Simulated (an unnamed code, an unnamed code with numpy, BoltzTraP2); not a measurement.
# MgS: hole mobility, acoustic against temperature, fitted and tested on a withheld row

System: MgS, 1 Mg and 1 S in the cell, space group F-43m. Cell as run: a = 3.996, b = 3.996, c = 3.996 Å, angles 60.0, 60.0, 60.0°, 2 atoms. From the study “What limits the mobility in MgS”.

Method: DFT PBEsol, scalar-relativistic, plane waves, PAW (unnamed code). Settings shared by all rows: cutoff 420 eV. The relaxation-time mobilities include in-scattering, computed again from the inputs after a first pass without it. The continuum model cannot tell whether a carrier traps itself on a few atoms, as holes do in many halides and oxides. Two models stand side by side: the polaron model dresses the carrier and counts polar modes alone, while the relaxation-time model keeps the bare mass and adds acoustic and impurity scattering, so their mobilities need not agree. Hellwarth's formula also reads low where kT is well under the phonon energy, by about 3kT/2ħω. These are closed-form models on parabolic, isotropic bands, good for trends.

Models at n = N_ionised = 1e16 cm^-3; no intervalley or optical deformation scattering.

The table, with one value held back:

```tsv
temperature (K)	hole mobility, acoustic (cm²/Vs)
100	415.0
150	226.0
200	147.0
300	?
400	51.9
500	37.1
700	22.4
```

Q: What hole mobility, acoustic should the row at temperature = 300 K hold? Fit a suitable law to the other rows.

**Law.** Phonon-limited mobilities often follow a power of the temperature over a limited range, a straight line of ln μ against ln T. Only rows from 200 K up are used. In symbols, ln μ = c0 + c1 ln T, with hole mobility, acoustic in cm²/Vs.

**Fit.** Least squares on 4 rows: the means are 6.01388 for ln T and 3.9156 for ln μ; the sums about the means are Sxx = 0.841449 and Sxy = -1.26374. So c1 = Sxy/Sxx = -1.5019 and c0 = 3.9156 − c1 × 6.01388 = 12.948.

```tsv
temperature (K)	ln T	ln μ	computed	fit	computed − fit
200	5.2983	4.9904	147.0	147.01	-0.01
400	5.9915	3.9493	51.9	51.90	0.00
500	6.2146	3.6136	37.1	37.13	-0.03
700	6.5511	3.1091	22.4	22.40	0.00
```

The exponent is c1 = -1.5, so μ goes as T^-1.5 over this range. This recovers the T^(−3/2) law that the deformation-potential formula has built in.

**Prediction.** At temperature = 300 K, ln T = 5.7038, the fit gives ln μ = 4.3815, so the law predicts 79.95 cm²/Vs. The computed value is 79.9 cm²/Vs, within one unit of its last digit of the prediction. The row lies between fitted rows, so this is an interpolation.

Measured cost of this study's runs, whether or not they are used above (PBEsol, MgS, 2 atoms), all on 2 threads of Arm Neoverse V1, shared host:

| program | run | k-mesh | cutoff | dense mesh | runs | wall time |
| --- | --- | --- | --- | --- | --- | --- |
| unnamed code | SCF | 6×6×6 | 420 eV | – | 1 | 0.6 s |
| unnamed code | cell relaxation | 8×8×8 | 420 eV | – | 2 | 2.1 to 3.8 s each |
| unnamed code | SCF, dense-mesh levels and bands, from a saved state | 8×8×8 | 420 eV | 20×20×20 | 1 | 6.9 s |
| unnamed code | SCF and states at listed k-points, from a saved state | 8×8×8 | 420 eV | – | 1 | 4.5 s |
| BoltzTraP2 | BoltzTraP2 interpolation and integration | – | – | 20×20×20 | 1 | 6.3 s |
| unnamed code | SCF and states at listed k-points | 6×6×6 | 420 eV | – | 4 | 1 to 1.6 s each |
| unnamed code | relaxation of atoms and states at listed k-points | 6×6×6 | 420 eV | – | 2 | 4.5 to 4.6 s each |
| unnamed code | DFPT phonons | 8×8×8 | 420 eV | – | 1 | 22 s |

[Launcher and loader lines and one remark on files are left out of these logs.]

[Logs are printed without paths, hosts, clocks, repeated set-up lines and the standing remarks that a program may print on its own settings, such as how far it seeks lower states.]

[Hosts, paths, dates, database ids (printed as entryN), source tags and the programs' standing remarks are cut or masked in the printed files.]
